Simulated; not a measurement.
# The (001) face of hcp Be (8-atom slab): surface electronic structure

Wanted: the bands by layer, the work function or ionisation potential, and valence spectra of the (001) face of hcp Be (8-atom slab).

Program: an electronic-structure code. Level of theory: DFT, PBEsol, plane-wave PAW, scalar-relativistic; PAW set soft_1. Results are calculated unless marked as measured.

This is a report of a sequence of runs, with most program output left out.

## Step 1: Set-up

Symmetry: P6_3/mmc, No. 194, hexagonal system. The conventional cell has a = 2.285 Å, b = 2.285 Å, c = 3.584 Å, α = 90.00°, β = 90.00°, γ = 120.00°. Be has 12 Be at 2.23 to 2.29 Å nearest.

## Step 2: The crystal that the slab is cut from

The crystal itself, as given and without relaxation, is the reference for what the surface changes.

Contents of input.yaml:

```yaml
crystal:
  lattice:
    - [2.2853, 0.0, 0.0]
    - [-1.14265, 1.9791278553, 0.0]
    - [0.0, 0.0, 3.5842]
  atoms:
    - { symbol: Be, position: [0.6666666667, 0.3333333333, 0.75] }
    - { symbol: Be, position: [0.3333333333, 0.6666666667, 0.25] }
kpoints:
  mp_grid: { grid: [12, 12, 6] }
scf:
  occupations: { method: fermi_dirac, width: 0.05 }
  n_extra_bands: 4
hamiltonian:
  xc: pbesol
  pseudopotentials: { kind: paw, paw: { folder: soft_1 }, xc_functional: pbe }
output:
  forces: true
  stress: true
```

Started as:

```bash
> dft run input.yaml --threads 4 --pin off --max-ram 14336MiB --backend cpu --events-out ev --progress --plain --runs-dir out
```

Run time: 1.4 s. Hardware: 4 threads of Intel Xeon at 2.50GHz (Skylake/Cascade Lake), shared host; peak memory 0.27 GiB; 1.6 s of CPU time.

Numbers from this step:

| Item | Value |
| --- | --- |
| free energy | -180.6976 eV |
| energy at zero smearing | -180.6969 eV |
| smearing term TS | 0.001449 eV |
| Fermi energy | 8.291 eV |
| symmetry operations | 24 |
| pressure | -4.017 GPa |

At this lattice the functional leaves a pressure of -4.0 GPa, which narrows the bands against the functional's own equilibrium.

The run ends at a pressure of -4.02 GPa.

## Step 3: Relaxation

System of this step: Be. The cell holds 8 atoms: 8 Be. Its edges and angles: a = 2.285 Å, b = 2.285 Å, c = 26.545 Å, α = 90.0°, β = 90.0°, γ = 120.0°. It derives from Be. How the cell was made: stoichiometric; both faces alike. Regions: L1, 1 atom (1 Be); L2, 1 atom (1 Be); L3, 1 atom (1 Be); mid, 2 atoms (2 Be); rest, 3 atoms (3 Be). Vacuum lies along c.

The cut or typed positions aren't at rest, and spectra shift with geometry, so the relaxation comes first. 2 atoms are held to stand for the bulk.

Contents of input.yaml:

```yaml
crystal:
  lattice:
    - [2.2853, 0.0, 0.0]
    - [-1.14265, 1.9791278553, 0.0]
    - [0.0, 0.0, 26.5447]
  atoms:
    - { symbol: Be, position: [0.333333333, 0.666666667, 0.736293874] }
    - { symbol: Be, position: [0.666666667, 0.333333333, 0.668781339] }
    - { symbol: Be, position: [0.333333333, 0.666666667, 0.601268803] }
    - { symbol: Be, position: [0.666666667, 0.333333333, 0.533756268] }
    - { symbol: Be, position: [0.333333333, 0.666666667, 0.466243732] }
    - { symbol: Be, position: [0.666666667, 0.333333333, 0.398731197] }
    - { symbol: Be, position: [0.333333333, 0.666666667, 0.331218661] }
    - { symbol: Be, position: [0.666666667, 0.333333333, 0.263706126] }
kpoints:
  mp_grid: { grid: [18, 18, 1] }
scf:
  occupations: { method: fermi_dirac, width: 0.05 }
  n_extra_bands: 8
hamiltonian:
  xc: pbesol
  pseudopotentials: { kind: paw, paw: { folder: soft_1 }, xc_functional: pbe }
output:
  forces: true
  write_potential: true
  volumetric_format: []
relax:
  f_tol: 0.03
  max_steps: 45
  constraints: [{ sites: [3, 4] }]
```

Run time: 12 s. Hardware: 4 threads; peak memory 0.44 GiB; 29 s of CPU time.

Relaxation path:

| step | energy less that of the first step (eV) | largest force component (eV/Å) |
| --- | --- | --- |
| 1 | 0.0000 | 0.0925 |
| 2 | -0.0013 | 0.0409 |
| 3 | -0.0017 | 0.0020 |

Forces are held to the 12 operations that the run works with; a distortion that breaks them can't arise in this run.

The atoms that moved most (Å):

| atom | dx | dy | dz | length |
| --- | --- | --- | --- | --- |
| Be1 | 0.000 | 0.000 | 0.011 | 0.011 |
| Be8 | 0.000 | 0.000 | -0.011 | 0.011 |
| Be2 | 0.000 | 0.000 | -0.010 | 0.010 |
| Be7 | 0.000 | 0.000 | 0.010 | 0.010 |
| Be3 | 0.000 | 0.000 | -0.005 | 0.005 |
| Be6 | 0.000 | 0.000 | 0.005 | 0.005 |

Numbers from this step:

* free energy: -721.6767 eV
* energy at zero smearing: -721.6698 eV
* smearing term TS: 0.01365 eV
* Fermi energy: 1.560 eV
* symmetry operations: 12
* work function, upper face: 5.426 eV
* work function, lower face: 5.426 eV

The relaxation ends 0.2 meV an atom lower, with a largest force component of 0.0020 eV/Å on the free atoms.

## Step 4: Bands by layer

The main run: bands along the zone's path, each state's share in the top and middle regions, the DOS and the planar potential.

Contents of input.yaml:

```yaml
crystal:
  lattice:
    - [2.2853, 0.0, 0.0]
    - [-1.14265, 1.9791278553, 0.0]
    - [0.0, 0.0, 26.5447]
  atoms:
    - { symbol: Be, position: [0.3333333333, 0.6666666667, 0.7366975235] }
    - { symbol: Be, position: [0.6666666667, 0.3333333333, 0.6683885793] }
    - { symbol: Be, position: [0.3333333333, 0.6666666667, 0.6010789497] }
    - { symbol: Be, position: [0.6666666667, 0.3333333333, 0.533756268] }
    - { symbol: Be, position: [0.3333333333, 0.6666666667, 0.466243732] }
    - { symbol: Be, position: [0.6666666667, 0.3333333333, 0.3989210503] }
    - { symbol: Be, position: [0.3333333333, 0.6666666667, 0.3316114207] }
    - { symbol: Be, position: [0.6666666667, 0.3333333333, 0.2633024765] }
kpoints:
  mp_grid: { grid: [18, 18, 1] }
scf:
  occupations: { method: fermi_dirac, width: 0.05 }
  n_extra_bands: 8
hamiltonian:
  xc: pbesol
  pseudopotentials: { kind: paw, paw: { folder: soft_1 }, xc_functional: pbe }
output:
  forces: true
  write_potential: true
  volumetric_format: []
  dos:
    projected: true
    de: 0.05
    e_range: [-30, 12]
    method: { smearing: { sigma: 0.15, scheme: gaussian } }
  eigenstates:
    kpoints:
      - [0.33333333, 0.33333333, 0.0]
      - [0.31666667, 0.31666667, 0.0]
      - [0.3, 0.3, 0.0]
      - [0.28333333, 0.28333333, 0.0]
      - [0.26666667, 0.26666667, 0.0]
      - [0.25, 0.25, 0.0]
      # [... 40 more points ...]
      - [0.36666667, 0.26666667, 0.0]
      - [0.35, 0.3, 0.0]
    e_range: [-8.0, 4.0]
    unfold:
      supercell_matrix: [[1, 0, 0], [0, 1, 0], [0, 0, 1]]
      layers:
        axis: 3
        edges: [0.112613, 0.365266, 0.398036, 0.601964, 0.634733, 0.887386]
```

Elapsed: 8.5 s, on 4 threads; peak memory 0.45 GiB.

Numbers from this step:

```yaml
zero_of_energy: Fermi level
share_of_occupied_states_in_no_projected_shell: 0.357 of the occupied states in the window
dos_at_the_fermi_level: 1.567 states/eV/cell
work_function_upper_face: 5.425 eV
work_function_lower_face: 5.425 eV
```

A(k,E), total over k along the path and E. Zero: Fermi level.

Values in eV⁻¹, 12 rows by 16 columns, each cell a mean:
```
1.16 1.51 0.49 0.05 0.09 0.41 0.81 0.65 0.17 0.07 0.29 1.69 2.14 2.12 2.33 1.44
1.78 1.49 0.83 0.30 0.03 0.03 0.03 0.03 0.03 0.04 0.59 0.20 0.15 0.16 0.82 2.10
2.75 1.80 0.67 0.83 0.04 0.02 0.02 0.02 0.03 0.29 0.94 0.13 0.07 0.07 0.15 1.96
4.48 0.91 0.53 1.03 0.46 0.04 0.02 0.03 0.08 1.21 0.66 0.59 0.09 0.12 1.27 3.88
2.10 0.95 0.67 0.19 1.50 0.33 0.07 0.10 1.18 0.74 0.47 1.59 1.35 1.88 1.89 3.49
1.54 1.08 0.69 0.62 0.29 1.79 1.73 1.89 0.97 0.18 0.65 1.08 1.47 1.73 3.25 1.47
0.69 1.30 0.80 0.69 0.31 0.14 0.46 0.26 0.09 0.69 0.72 1.00 2.90 2.94 1.86 0.41
0.11 1.46 0.98 0.66 0.78 0.20 0.08 0.09 0.65 0.61 0.79 1.20 1.89 1.87 0.77 0.05
0.03 0.94 0.96 0.79 0.65 0.94 0.96 1.00 0.60 0.79 0.93 1.26 1.30 0.60 0.07 0.03
0.02 0.46 1.23 0.92 0.73 0.68 0.27 0.38 0.93 0.75 1.01 1.50 0.17 0.06 0.03 0.02
0.01 0.08 1.47 1.06 0.87 0.59 1.03 0.87 0.65 0.93 1.19 0.74 0.04 0.03 0.02 0.01
0.01 0.02 0.63 1.19 0.84 0.98 0.98 1.01 0.80 1.04 1.44 0.16 0.02 0.02 0.01 0.01
```
Columns: k along the path (Å⁻¹) from 0 to 4.34; rows upwards: E (eV) from -7.7 to 2.44.

A(k,E), top over k along the path and E. Zero: Fermi level.

Ten even steps from '0' (0.00 eV⁻¹) to '9' (1.54 eV⁻¹), each cell a mean:
```
113010000001111000000221111331
232001000000000000001101111242
221001000000000000011000000033
943222000000000000020000000029
485002200000000000110000000014
431201310000000000332000000075
921110240000000003400100000648
221010033000000024100400016534
221101005300000151002273495242
122111001641013620010138622421
011110100158786100010211134310
013111000001210000102124543100
002211010000000001011123332000
001110101000000010011122221000
001311110100000110201121100000
000221020011011002011210000000
000111102001110011112200000000
000121111200000210112100000000
000012110022122101022100000000
000002212001110021212000000000
000001220210001202121000000000
000001112012222011210000000000
```
Columns: k along the path (Å⁻¹) from 0 to 4.34; rows upwards: E (eV) from -7.7 to 2.44.

A(k,E), middle over k along the path and E. Zero: Fermi level.

Ten even steps from '_' (0.00 eV⁻¹) to '@' (3.63 eV⁻¹), each cell a mean:
```
____..::____________..::::::..____________--++======--....__
......__________________________________......::::::--==....
____::________________________________________________--::__
__..::....______________________________________________--__
..::::__________________________________________________....
..--__________________________________....______________..::
**==..____________________________________________________==
%%::..__..________________________________..____________::@@
::::______..____________________________..____________..++--
::....____..__________________________..____________..++--::
....__..____..____________________________..::..__--++--::..
__....______________________________..______::++++==::::::__
__::....______..__________________..______....::::::::::____
____..__..______..______________..________......::::--______
____....__________..__________....________....::----..______
____::....__________::..__..::..__________..::--::__________
______..__..__________......____________....::______________
______::....______..____________________....________________
______..::__..______....____..____..__....::________________
________......__..______________..__..__::..________________
________....__..__..__________..__..__..::__________________
__________::____..____........__..____::..__________________
```
Columns: k along the path (Å⁻¹) from 0 to 4.34; rows upwards: E (eV) from -7.7 to 2.44.

Peaks of A(k,E) at the labelled points: for each region the eleven nearest the zero at most, each over 6 % of that point's highest, and the highest may be left out; weight and spread sum the levels within three half widths or 0.3 eV, so near peaks share levels. Peaks of the spectral function, the first 40 of 57 rows:

| point | weight on | E (eV) | A (1/eV) | weight near the peak | rms spread of levels (eV) |
| --- | --- | --- | --- | --- | --- |
| K | total | -2 | 3.382 | 1 | 0 |
| K | total | -1.34 | 3.915 | 1 | 0 |
| K | total | -0.88 | 9.442 | 4 | 0.07 |
| K | total | -0.78 | 9.701 | 5 | 0.153 |
| K | total | -0.46 | 10.17 | 3 | 0.022 |
| K | total | 0.56 | 3.981 | 1 | 0 |
| K | total | 0.86 | 6.783 | 2 | 0 |
| K | total | 1.84 | 3.324 | 1 | 0 |
| K | top | -2 | 0.24 | 0.063 | 0 |
| K | top | -1.34 | 0.796 | 0.227 | 0 |
| K | top | -0.46 | 3.775 | 1.212 | 0.02 |
| K | top | 0.56 | 1.275 | 0.291 | 0 |
| K | top | 0.86 | 3.286 | 1 | 0 |
| K | top | 1.84 | 0.853 | 0.252 | 0 |
| K | middle | -2 | 2.447 | 0.742 | 0 |
| K | middle | -1.34 | 1.488 | 0.314 | 0 |
| K | middle | -0.9 | 7.555 | 3.031 | 0.067 |
| K | middle | 0.56 | 1.249 | 0.37 | 0 |
| K | middle | 1.84 | 0.997 | 0.304 | 0 |
| Γ | total | -7.6 | 3.201 | 1 | 0 |
| Γ | total | -6.34 | 3.214 | 1 | 0 |
| Γ | total | -5.02 | 3.205 | 1 | 0 |
| Γ | total | -2.58 | 3.85 | 2 | 0.098 |
| Γ | total | -2.42 | 3.848 | 2 | 0.098 |
| Γ | total | 2.4 | 3.181 | 1 | 0 |
| Γ | top | -7.6 | 0.84 | 0.262 | 0 |
| Γ | top | -6.34 | 0.875 | 0.273 | 0 |
| Γ | top | -5.02 | 0.579 | 0.179 | 0 |
| Γ | top | -2.58 | 1.7 | 0.875 | 0.098 |
| Γ | top | -2.42 | 1.664 | 0.875 | 0.098 |
| Γ | top | 2.4 | 0.569 | 0.179 | 0 |
| Γ | middle | -7.6 | 1.006 | 0.314 | 0 |
| Γ | middle | -6.34 | 0.876 | 0.271 | 0 |
| Γ | middle | -5.02 | 1.85 | 0.581 | 0 |
| Γ | middle | -2.58 | 0.208 | 0.122 | 0.096 |
| Γ | middle | -2.4 | 0.271 | 0.122 | 0.096 |
| Γ | middle | 2.4 | 1.763 | 0.555 | 0 |
| M | total | -4.56 | 3.394 | 1 | 0 |
| M | total | -4.08 | 3.517 | 1 | 0 |
| M | total | -3.56 | 3.616 | 1 | 0 |

The DOS has structure finer than the step of the table below, so its rows give means over 0.5 eV, whole bins alone (the curve runs from -12.6 to 4.88 eV). Peaks (eV: height): total -5.33: 2.21, -4.22: 2.71, -3.12: 2.43, -2.42: 2.75, -1.52: 2.58, -1.02: 2.61, 2.88: 3.15; Be 2s -8.43: 1.35, -7.53: 1.35, -7.03: 1.53, -5.92: 1.56, -5.33: 1.87, -4.22: 1.84, 2.17: 1.46; Be 2p* -3.12: 1.26, -2.42: 1.55, -1.02: 1.80, -0.12: 1.46, 0.47: 1.13, 2.88: 2.16.

* holds the states left over by the projection beside any projected weight of its own. The DOS by E, zero at the Fermi level; means over each step; values in states/eV/cell:

| E (eV) | total | Be 2s | Be 2p* |
| --- | --- | --- | --- |
| -11.5 | 0 | 0 | 0 |
| -11.0 | 0.0382 | 0.0377 | 4.5e-4 |
| -10.5 | 0.257 | 0.254 | 0.00339 |
| -10.0 | 0.472 | 0.465 | 0.00747 |
| -9.5 | 0.637 | 0.624 | 0.0125 |
| -9.0 | 0.807 | 0.787 | 0.0193 |
| -8.5 | 1.02 | 0.990 | 0.0321 |
| -8.0 | 0.943 | 0.907 | 0.0364 |
| -7.5 | 1.21 | 1.15 | 0.0627 |
| -7.0 | 1.35 | 1.26 | 0.0859 |
| -6.5 | 1.32 | 1.20 | 0.115 |
| -6.0 | 1.59 | 1.41 | 0.183 |
| -5.5 | 1.55 | 1.32 | 0.231 |
| -5.0 | 1.78 | 1.41 | 0.368 |
| -4.5 | 1.92 | 1.38 | 0.537 |
| -4.0 | 1.97 | 1.28 | 0.687 |
| -3.5 | 1.77 | 1.00 | 0.769 |
| -3.0 | 1.99 | 0.959 | 1.03 |
| -2.5 | 2.21 | 0.967 | 1.25 |
| -2.0 | 2.08 | 0.863 | 1.22 |
| -1.5 | 2.30 | 0.830 | 1.47 |
| -1.0 | 2.24 | 0.726 | 1.51 |
| -0.5 | 1.55 | 0.461 | 1.09 |
| 0.0 | 1.41 | 0.381 | 1.03 |
| 0.5 | 1.19 | 0.225 | 0.967 |
| 1.0 | 0.564 | 0.0763 | 0.488 |
| 1.5 | 0.814 | 0.0960 | 0.718 |
| 2.0 | 1.91 | 0.859 | 1.05 |
| 2.5 | 2.68 | 0.857 | 1.82 |
| 3.0 | 2.94 | 0.829 | 2.11 |
| 3.5 | 2.25 | 0.561 | 1.69 |
| 4.0 | 1.96 | 0.491 | 1.47 |
| 4.5 | 2.30 | 0.486 | 1.82 |

Sums over each group's atoms; a table of it gives point samples, which can step over narrow peaks. DOS of the group against E, zero at the Fermi level; values in states/eV:

| E (eV) | other layers: Be 2s | middle: Be 2s | layer 2: Be 2s | layer 3: Be 2s | layer 1: Be 2s |
| --- | --- | --- | --- | --- | --- |
| -12 | 0 | 0 | 0 | 0 | 0 |
| -11 | 0.00309 | 0.00851 | 6.8e-4 | 0.00235 | 6.1e-5 |
| -10 | 0.155 | 0.148 | 0.0543 | 0.0938 | 0.00730 |
| -9 | 0.279 | 0.290 | 0.129 | 0.122 | 0.0280 |
| -8 | 0.323 | 0.246 | 0.147 | 0.115 | 0.0615 |
| -7 | 0.557 | 0.337 | 0.206 | 0.220 | 0.132 |
| -6 | 0.560 | 0.365 | 0.185 | 0.215 | 0.160 |
| -5 | 0.522 | 0.339 | 0.161 | 0.187 | 0.173 |
| -4 | 0.432 | 0.302 | 0.138 | 0.116 | 0.178 |
| -3 | 0.399 | 0.257 | 0.124 | 0.0791 | 0.196 |
| -2 | 0.315 | 0.226 | 0.0819 | 0.0749 | 0.158 |
| -1 | 0.307 | 0.159 | 0.113 | 0.0847 | 0.109 |
| 0 | 0.167 | 0.0458 | 0.0603 | 0.0365 | 0.0706 |
| 1 | 0.0225 | 0.00870 | 0.0119 | 0.00289 | 0.00766 |
| 2 | 0.289 | 0.392 | 0.0764 | 0.163 | 0.0503 |
| 3 | 0.306 | 0.197 | 0.0926 | 0.112 | 0.101 |
| 4 | 0.224 | 0.0701 | 0.0917 | 0.0270 | 0.106 |

This run's widths, added to any smearing of the DOS itself: Gaussian 0.1 eV, Lorentzian 0.05 eV plus 0.03 an eV of depth. Table of intensity by binding energy, zero at the Fermi level; values in % of the maximum within 13 eV:

| binding energy (eV) | 21.2 eV | 150 eV | 900 eV | 1486.7 eV | 5414.7 eV |
| --- | --- | --- | --- | --- | --- |
| -1.0 | 1.05 | 0.857 | 0.816 | 0.813 | 0.809 |
| -0.5 | 1.84 | 1.38 | 1.29 | 1.28 | 1.27 |
| 0.0 | 36.2 | 21.7 | 18.8 | 18.6 | 18.4 |
| 0.5 | 54.1 | 32.5 | 28.3 | 28.0 | 27.6 |
| 1.0 | 87.4 | 55.6 | 50.8 | 50.4 | 50.0 |
| 1.5 | 92.6 | 68.1 | 59.4 | 58.7 | 57.9 |
| 2.0 | 82.9 | 63.2 | 58.0 | 57.6 | 57.1 |
| 2.5 | 91.5 | 72.9 | 67.1 | 66.6 | 66.1 |
| 3.0 | 85.0 | 72.5 | 67.5 | 67.1 | 66.6 |
| 3.5 | 75.6 | 70.7 | 66.7 | 66.4 | 66.0 |
| 4.0 | 82.5 | 80.9 | 79.5 | 79.4 | 79.3 |
| 4.5 | 84.5 | 87.9 | 87.0 | 86.9 | 86.8 |
| 5.0 | 81.0 | 87.0 | 88.5 | 88.6 | 88.7 |
| 5.5 | 71.8 | 79.0 | 82.0 | 82.2 | 82.5 |
| 6.0 | 75.2 | 84.9 | 87.9 | 88.1 | 88.4 |
| 6.5 | 65.0 | 73.4 | 77.9 | 78.3 | 78.8 |
| 7.0 | 65.9 | 75.9 | 79.8 | 80.2 | 80.5 |
| 7.5 | 58.5 | 67.0 | 71.9 | 72.3 | 72.8 |
| 8.0 | 47.9 | 55.2 | 59.3 | 59.6 | 60.0 |
| 8.5 | 48.0 | 55.1 | 60.0 | 60.4 | 60.9 |
| 9.0 | 38.3 | 43.5 | 48.4 | 48.9 | 49.4 |
| 9.5 | 30.1 | 33.9 | 38.3 | 38.7 | 39.1 |
| 10.0 | 22.0 | 24.3 | 28.2 | 28.6 | 29.0 |
| 10.5 | 12.7 | 13.7 | 16.5 | 16.8 | 17.0 |
| 11.0 | 4.35 | 4.71 | 5.58 | 5.66 | 5.75 |
| 11.5 | - | 1.93 | 2.20 | 2.22 | 2.25 |
| 12.0 | - | 1.23 | 1.37 | 1.38 | 1.40 |
| 12.5 | - | 0.892 | 0.986 | 0.994 | 1.00 |

Maxima picked by a test of local sharpness, so broad peaks and shoulders can be missing; peaks within 0.45 eV of a curve's cut are left out. Valence peaks, by row, the first 40 of 60 rows:

| photon energy (eV) | binding energy (eV) | height (% of the maximum within 13 eV) | main shell | its share (%) |
| --- | --- | --- | --- | --- |
| 21.2 | 9 | 38.46 | Be 2s | 98.23 |
| 21.2 | 8.4 | 50.56 | Be 2s | 97.79 |
| 21.2 | 7.55 | 58.86 | Be 2s | 96.72 |
| 21.2 | 6.95 | 66.58 | Be 2s | 95.82 |
| 21.2 | 5.95 | 75.87 | Be 2s | 92.62 |
| 21.2 | 5.25 | 87.84 | Be 2s | 89.55 |
| 21.2 | 4.25 | 100 | Be 2s | 79.85 |
| 21.2 | 3.1 | 90.52 | Be 2s | 64.7 |
| 21.2 | 2.4 | 98.72 | Be 2s | 59.63 |
| 21.2 | 1.5 | 93.65 | Be 2s | 52.64 |
| 21.2 | 1.05 | 89.45 | Be 2p* | 54.45 |
| 21.2 | 0.15 | 68.57 | Be 2p* | 56.76 |
| 150 | 9 | 43.6 | Be 2s | 99.84 |
| 150 | 8.4 | 57.98 | Be 2s | 99.8 |
| 150 | 7.55 | 67.4 | Be 2s | 99.71 |
| 150 | 6.95 | 76.75 | Be 2s | 99.63 |
| 150 | 5.95 | 85.45 | Be 2s | 99.33 |
| 150 | 5.25 | 96.14 | Be 2s | 99.02 |
| 150 | 4.25 | 100 | Be 2s | 97.93 |
| 150 | 3.1 | 78.09 | Be 2s | 95.8 |
| 150 | 2.4 | 79.8 | Be 2s | 94.88 |
| 150 | 1.5 | 68.96 | Be 2s | 93.4 |
| 150 | 1.05 | 56.12 | Be 2s | 91.1 |
| 150 | 0.2 | 41.96 | Be 2s | 90.54 |
| 900 | 9.05 | 48.63 | Be 2s | 99.98 |
| 900 | 8.4 | 63.15 | Be 2s | 99.98 |
| 900 | 7.55 | 72.43 | Be 2s | 99.96 |
| 900 | 6.95 | 80.6 | Be 2s | 99.95 |
| 900 | 5.95 | 88.49 | Be 2s | 99.92 |
| 900 | 5.3 | 99.08 | Be 2s | 99.88 |
| 900 | 4.25 | 100 | Be 2s | 99.73 |
| 900 | 3.1 | 72.07 | Be 2s | 99.41 |
| 900 | 2.4 | 72.28 | Be 2s | 99.27 |
| 900 | 1.5 | 60.14 | Be 2s | 99.02 |
| 900 | 1 | 51.23 | Be 2s | 98.77 |
| 900 | 0.2 | 37.12 | Be 2s | 98.62 |
| 1487 | 9.05 | 49.07 | Be 2s | 99.99 |
| 1487 | 8.4 | 63.6 | Be 2s | 99.99 |
| 1487 | 7.55 | 72.86 | Be 2s | 99.98 |
| 1487 | 6.95 | 80.91 | Be 2s | 99.97 |

(Continued in part 2 of 2.)

[Logs are printed without paths, hosts, clocks, repeated set-up lines and the standing remarks that a program may print on its own settings, such as how far it seeks lower states.]

[Hosts, paths, dates, database ids (printed as entryN), source tags and the programs' standing remarks are cut or masked in the printed files.]

[Maps of the electrostatic potential energy from the program leave out the sawtooth potential of an applied field or a dipole correction, so their vacuum need not be flat; work functions include it.]
